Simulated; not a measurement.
**H_i (antibonding, by N) in Be3N2 (P6_3/mmc): charge-transition levels and formation energies**

Wanted: the transition levels of a hydrogen interstitial in Be3N2 (P6_3/mmc), from a cell of 120 host atoms with 1 H put in.

Calculated with an electronic-structure code; place-levels on PBEsol runs: charge-transition levels and formation energies with image-charge correction and potential alignment at the atomic sites.

**1. The starting structure**

The cell holds 121 atoms: 72 Be, 48 N and 1 H. Its edges and angles: a = 9.829 Å, b = 9.829 Å, c = 9.710 Å, α = 90.0°, β = 90.0°, γ = 120.0°. It derives from Be3N2 (space group P6_3/mmc). Nearest the centre at fractional (0.500, 0.771, 0.750): H121 at 0.00 Å, N118 at 1.03 Å, Be107 at 1.43 Å, Be48 at 1.43 Å, Be97 at 1.96 Å, Be94 at 1.96 Å, N60 at 2.01 Å, N89 at 2.01 Å.

Screening for the image-charge correction: ε∞ = (4.54, 4.54, 5.47), ε0 = (11.71, 11.71, 32.82), from a response run on this crystal (DFPT, PBEsol) at that run's own cell.

The cell's shortest repeat is 9.7 Å.

**2. What was run first**

A transition level is the Fermi level at which two charge states cost the same, so each charge needs its own total energy, at its own relaxed structure.

Each atom starts 0.05 Å or so off its site in a random direction: a symmetric start keeps its symmetry, and would miss off-centre moves and Jahn–Teller distortions. Forces are taken at one point at (¼, ¼, ¼). The cell holds 1 electron more than the neutral one, with a uniform background that keeps it neutral on the whole.

The sampling was tested on the host first: at the k-points planned (1x1x1 shifted 0.25 0.25 0.25) its energy lies -0.001 eV an atom from the dense-mesh value, under the bound of 0.02 eV set for this test; that bounds the host's error, not the defect's.

One state's input; the others differ in charge, spin, start and seed, and in occupations where the table says so.

qm1.relax/input.yaml

```yaml
crystal:
  lattice:
    - [4.25594168, 2.45716908, 0.0]
    - [-4.25594168, 2.45716908, 0.0]
    - [0.0, 0.0, 9.71005664]
  atoms:
    - { symbol: Be, position: [0.0, 0.66666667, 0.07824696] }
    - { symbol: Be, position: [0.33333333, 0.33333333, 0.07824696] }
    - { symbol: Be, position: [0.66666667, 0.0, 0.07824696] }
    - { symbol: Be, position: [0.0, 0.33333333, 0.57824696] }
    - { symbol: Be, position: [0.33333333, 0.0, 0.57824696] }
    - { symbol: Be, position: [0.66666667, 0.66666667, 0.57824696] }
    - { symbol: Be, position: [0.0, 0.33333333, 0.92175304] }
    - { symbol: Be, position: [0.33333333, 0.0, 0.92175304] }
    - { symbol: Be, position: [0.66666667, 0.66666667, 0.92175304] }
    - { symbol: Be, position: [0.0, 0.66666667, 0.42175304] }
    - { symbol: Be, position: [0.33333333, 0.33333333, 0.42175304] }
    - { symbol: Be, position: [0.66666667, 0.0, 0.42175304] }
    - { symbol: Be, position: [0.0, 0.0, 0.25] }
    - { symbol: Be, position: [0.33333333, 0.66666667, 0.25] }
    - { symbol: Be, position: [0.66666667, 0.33333333, 0.25] }
    - { symbol: Be, position: [0.0, 0.0, 0.75] }
    - { symbol: Be, position: [0.33333333, 0.66666667, 0.75] }
    - { symbol: Be, position: [0.66666667, 0.33333333, 0.75] }
    - { symbol: "N", position: [0.0, 0.0, 0.0] }
    - { symbol: "N", position: [0.33333333, 0.66666667, 0.0] }
    - { symbol: "N", position: [0.66666667, 0.33333333, 0.0] }
    - { symbol: "N", position: [0.0, 0.0, 0.5] }
    - { symbol: "N", position: [0.33333333, 0.66666667, 0.5] }
    - { symbol: "N", position: [0.66666667, 0.33333333, 0.5] }
    - { symbol: "N", position: [0.0, 0.66666667, 0.25] }
    - { symbol: "N", position: [0.33333333, 0.33333333, 0.25] }
    - { symbol: "N", position: [0.66666667, 0.0, 0.25] }
    - { symbol: "N", position: [0.0, 0.33333333, 0.75] }
    - { symbol: "N", position: [0.33333333, 0.0, 0.75] }
    - { symbol: "N", position: [0.66666667, 0.66666667, 0.75] }
  supercell: [2, 2, 1]
  defects: [{ interstitial: { symbol: H, position: [0.5, 0.7713, 0.75] } }]
total_charge: -1
basis:
  ecutwfc: 420
  xc_grid: 2
hamiltonian:
  xc: pbesol
kpoints:
  mp_grid: { grid: [1, 1, 1], shift: [0.25, 0.25, 0.25] }
scf:
  occupations: { method: fixed }
  max_iter: 100
output:
  forces: true
  charged_corrections:
    epsilon: [4.54, 4.54, 5.47]
    static_epsilon: [11.71, 11.71, 32.82]
relax:
  f_tol: 0.02
  max_steps: 80
  random_displacement: { amplitude: 0.05, seed: 8478 }
checkpoint:
  write: "../qm1.relax.run"
  compress: false
  write_wavefunctions: true
  write_every: 100000
```

Run with:

```sh
dft run input.yaml --threads 4 --pin off --max-ram 7536MiB --backend cpu --events-out ev --progress --plain --runs-dir out
```

Defect states can disperse in a cell of this size, so the energy is taken again at a 2×2×2 shifted mesh, on the relaxed structure.

The run of this state that the levels use, under PBEsol:

qm1.point/input.yaml

```yaml
crystal:
  checkpoint: "../qm1.relax.run"
  host: checkpoint
total_charge: -1
basis:
  ecutwfc: 420
  xc_grid: 2
hamiltonian:
  xc: pbesol
kpoints:
  mp_grid: { grid: [2, 2, 2], shift: [0.5, 0.5, 0.5] }
scf:
  occupations: { method: fermi_dirac, width: 0.01 }
  max_iter: 100
output:
  forces: true
  eigenvalues: true
  charged_corrections:
    epsilon: [4.54, 4.54, 5.47]
    static_epsilon: [11.71, 11.71, 32.82]
    defect_position: [0.5, 0.7713, 0.75]
  eigenstates: { localisation: true }
  populations: true
  band_densities: [{ bands: [v1, v1] }, { bands: [c1, c1] }]
  write_density: true
  write_potential: true
  volumetric_format: npy
checkpoint:
  read: "../qm1.relax.run"
  write: "../qm1.point.run"
  compress: false
  write_wavefunctions: false
  write_every: 100000
```

Relaxations under PBEsol at one point at (¼, ¼, ¼); times on 4 threads of Arm Neoverse V1, shared host:

```
charge  moment (μB)  occupations    outcome  steps  largest displacement against the far atoms (Å)     time
    −1            0        fixed  converged     26                                            1.31    5 min
     0            1        fixed  converged     18                                            1.23  7.5 min
    +1            0        fixed  converged      6                                            0.37     81 s
```

Single points under PBEsol at a 2×2×2 shifted mesh; times on 4 threads of Arm Neoverse V1, shared host:

```
charge  moment (μB)  occupations    outcome     time
    −1            0  fermi-dirac  converged  2.1 min
     0            1  fermi-dirac  converged  4.3 min
    +1            0  fermi-dirac  converged    2 min
```

Distances (Å) from H121 to the nearest atoms after relaxation with PBEsol:

```
charge  moment (μB)       1.       2.       3.       4.      5.      6.
    −1            0  Be 1.40  Be 1.40  Be 1.40   N 2.07  N 2.07  N 2.07
     0            1  Be 1.69  Be 1.70  Be 1.70   N 1.98  N 1.98  N 1.98
    +1            0   N 1.06  Be 1.68  Be 1.68  Be 1.89  N 1.95  N 1.96
```

**3. Levels against the band edges, PBEsol**

A charged cell interacts with its images and the background, and its potential has another zero than the host's. place-levels removes the first by a point-charge model, screened by the static dielectric constant since the ions have relaxed around the charge, and the second by comparing potentials at atoms far from the defect.

The host is a run of the defect-free crystal in the same cutoffs, grids and k-points, so that basis and sampling errors cancel in part in the differences. Its band edges come from a run of the primitive cell that searches the zone for them. The host is run in a cell of 30 atoms on a matching mesh. Chemical potentials are energies per atom of H (H2 molecule), run with the same functional and cutoff.

levels.point.yaml

```yaml
host:
  run: host.point.run
  levels_from: { run: edges.point.run }
states: [qm1.point.run, q0_M1.point.run, qp1.point.run]
geometry_from:
  qm1.point.run: qm1.relax.run
  q0_M1.point.run: q0_M1.relax.run
  qp1.point.run: qp1.relax.run
  host.point.run: host.relax.run
chemical_potentials:
  H:
    energy: -15.609288
    dataset: "<sha256 of the dataset>"
epsilon: [4.54, 4.54, 5.47]
static_epsilon: [11.71, 11.71, 32.82]
vertical:
  - { from: qm1.point.run, to: qm1.point_neutral.run }
  - { from: qp1.point.run, to: qp1.point_neutral.run }
```

Run with:

```sh
dft place-levels levels.point.yaml -- --threads 4 --pin off --max-ram 7536MiB
```

Numbers of over 12 decimals in the logs are rounded to 6 here.

Output:

```text
[... repeated set-up lines and file paths are left out, and long positions are rounded to six places ...]
(+1/0) 3.347 eV above the valence edge, in the conduction band; not on the lower envelope
(0/-1) 1.207 eV above the valence edge, 2.040 eV under the conduction edge; not on the lower envelope
(+1/-1) 2.277 eV above the valence edge, 0.970 eV under the conduction edge: charges between them are lowest nowhere
formation energy of charge +1: -0.158 eV with the Fermi level at the valence edge
formation energy of charge 0: +3.189 eV with the Fermi level at the valence edge
formation energy of charge -1: +4.397 eV with the Fermi level at the valence edge
vertical -1 to 0: no energy, since no alignment is typed
  the change from vertical[0].from (qm1.point.run) to vertical[0].to (qm1.point_neutral.run): by its potential at epsilon [4.54, 4.54, 5.47] it stands at 0.501 0.834 0.913, with an rms radius of about 3.0 Å (1.7 1.7 1.9 Å across the planes of the cell's [...]
vertical +1 to 0: no energy, since no alignment is typed
  the change from vertical[1].from (qp1.point.run) to vertical[1].to (qp1.point_neutral.run): by its potential at epsilon [4.54, 4.54, 5.47] it stands at 0.496 0.762 0.658, with an rms radius of about 7.2 Å (3.9 4.0 4.6 Å across the planes of the cell's [...]
  edges by pbesol of host.levels_from (edges.point.run), its mesh sampled to repeats of 29.13 Å (the valence edge +0.143 eV and the conduction edge -0.627 eV from those of the host's own run), gap 3.247 eV; the host is sampled to repeats of 19.66 Å
  the defect's cells are sampled to repeats of 19.66 Å, like sampling
  charge +1: -24830.3848 eV with its correction of +0.169 eV, at epsilon [11.71, 11.71, 32.82], aligned at sites: +0.0445 eV, mean over 48 atomic sites at or beyond 4.86 Å from the defect at [0.5000, 0.7713, 0.7500], with +0.000000 for the charge's moments [...]
  charge 0: +0.000 eV for its dipole among its images, +0.121 omitted
  charge -1: -24809.9206 eV with its correction of +0.068 eV, at epsilon [11.71, 11.71, 32.82], aligned at sites: +0.0559 eV, mean over 48 atomic sites at or beyond 4.86 Å from the defect at [0.5000, 0.7713, 0.7500], with -0.000021 for the charge's moments [...]
  of states[2] (qp1.point.run): it parts from the run at its places by a charge that spreads by about 4 Å along one vector (1.5 Å or more is wide), by its potential at epsilon [4.54, 4.54, 5.47], taken for that of held ions (one typed too small widens it), [...]
  of states[1] (q0_M1.point.run): the far atoms show a dipole or second moment of the defect's charge, for which the correction takes or leaves out 0.121 eV: further moments aren't read, and the relaxed atoms' own pattern can pass for one, so compare a larger [...]
  of states[0] (qm1.point.run): it parts from the run at its places by a charge that spreads by about 1.7 Å along one vector (1.5 Å or more is wide), by its potential at epsilon [4.54, 4.54, 5.47], taken for that of held ions (one typed too small widens it), [...]
  of vertical[0].from (qm1.point.run): it parts from the run at its places by a charge that spreads by about 1.7 Å along one vector (1.5 Å or more is wide), by its potential at epsilon [4.54, 4.54, 5.47], taken for that of held ions (one typed too small [...]
  vertical[0].to (qm1.point_neutral.run): levels filled in part (TS 0.006 eV): its energy is of no whole electron's
  of vertical[1].from (qp1.point.run): it parts from the run at its places by a charge that spreads by about 4 Å along one vector (1.5 Å or more is wide), by its potential at epsilon [4.54, 4.54, 5.47], taken for that of held ions (one typed too small widens [...]
  vertical[1].to (qp1.point_neutral.run): levels filled in part (TS 0.002 eV): its energy is of no whole electron's
  of vertical[1].to (qp1.point_neutral.run): its moments are held at its close (magnetization.spin_locking), by a field of 0.003 eV a Bohr magneton, and its energy and levels are of the state that this holds: a run that lets them go can end lower
```

Wall time 0.48 s (4 threads of Arm Neoverse V1, shared host).

Under PBEsol the gap is 3.25 eV, (+1/0) 3.35 (outside the gap), (0/−1) 1.21 eV; the steps are inverted, so the lowest state changes at (+1/−1) 2.28 eV.

Levels between the charges placed, in eV above the valence top:

```
        gap (eV)  (+1/0)  (0/−1)
PBEsol      3.25    3.35    1.21
```

Corrections by state:

```
charge  moment (μB)  image terms and alignment (eV)  band filling (eV)                                  ε used  over the lowest of its charge, as the program ranks them, band filling apart (eV)
    +1          0.0                           0.169                  -  principal values (11.71, 11.71, 32.82)                                                                              0.000
     0          1.0                           0.000                  -                                       -                                                                              0.000
    −1          0.0                           0.068                  -  principal values (11.71, 11.71, 32.82)                                                                              0.000
```

The charged structures listed were also run neutral, and place-levels reads from each pair, by the potential or the spins, how wide the charge is by which they differ; that can be the carrier of either run.

```
charge  rms radius (Å)  spread where it is widest against the cell (Å)  wide from (Å)  reading
    +1             7.2                                            4.04           1.47     wide
    −1             3.0                                            1.68           1.47     wide
```

The neutral runs of these pairs need not share the spin of the lowest neutral state, and very wide values only mean spread over the cell.

From the program's caveats on the states, each cut to its opening words:

- charge +1: it parts from the run at its places by a charge that spreads by about 4 Å along one vector (1.5 Å or more is wide), by its potential at epsilon [4.54, 4.54, [...]
- charge 0 (1 μB): the far atoms show a dipole or second moment of the defect's charge, for which the correction takes or leaves out 0.121 eV: further moments aren't read, and [...]
- charge −1: it parts from the run at its places by a charge that spreads by about 1.7 Å along one vector (1.5 Å or more is wide), by its potential at epsilon [4.54, 4.54, [...]
- charge −1: the far atoms show a dipole or second moment of the defect's charge, for which the correction takes or leaves out 3.233 eV: further moments aren't read, and [...]

The host's formation energy from the elements is -1.122 eV per atom; it sets how far the chemical potentials can move.

Limit set by the element alone; other compounds of these elements are not counted. Chemical potentials from the elements' reference states: Be 0.00 eV, N -2.81 eV, H 0.00 eV. Formation energy by charge state (Be-rich; gap 3.25 eV):

```
charge  at valence top (eV)  at conduction bottom (eV)  correction included (eV)
    +1                -0.16                       3.09                      0.17
     0                 3.19                       3.19                      0.00
    −1                 4.40                       1.15                      0.07
```

(Fermi level (eV), lowest formation energy (eV)): (0.00, -0.16), (0.29, 0.14), (0.59, 0.43), (0.88, 0.73), (1.18, 1.02), (1.47, 1.32), (1.77, 1.61), (2.07, 1.91), (2.36, 2.03), (2.66, 1.74), (2.95, 1.44), (3.25, 1.15)

Limit set by the element alone; other compounds of these elements are not counted. Chemical potentials from the elements' reference states: N 0.00 eV, Be -1.87 eV, H 0.00 eV. Formation energies (N-rich), with the Fermi level at the valence top and at the conduction bottom (gap 3.25 eV):

```
charge  at valence top (eV)  at conduction bottom (eV)  correction included (eV)
    +1                -0.16                       3.09                      0.17
     0                 3.19                       3.19                      0.00
    −1                 4.40                       1.15                      0.07
```

```csv
Fermi level (eV),lowest formation energy (eV)
0.00,-0.16
0.29,0.14
0.59,0.43
0.88,0.73
1.18,1.02
1.47,1.32
1.77,1.61
2.07,1.91
2.36,2.03
2.66,1.74
2.95,1.44
3.25,1.15
```

[end of part 1 of 2]

[Logs are printed without paths, hosts, clocks, repeated set-up lines and the standing remarks that a program may print on its own settings, such as how far it seeks lower states.]

[Hosts, paths, dates, database ids (printed as entryN), source tags and the programs' standing remarks are cut or masked in the printed files.]

[Where a table of states has a column of steps, it counts the stored structures, which are thinned; the runs took as many ionic steps or more.]

[A defect's name tells the site on which it was built; relaxed atoms can leave that site.]

[For some hosts the program warned that the k-mesh of the response run may be too coarse for force constants and the static dielectric constant; such warnings are not shown here.]
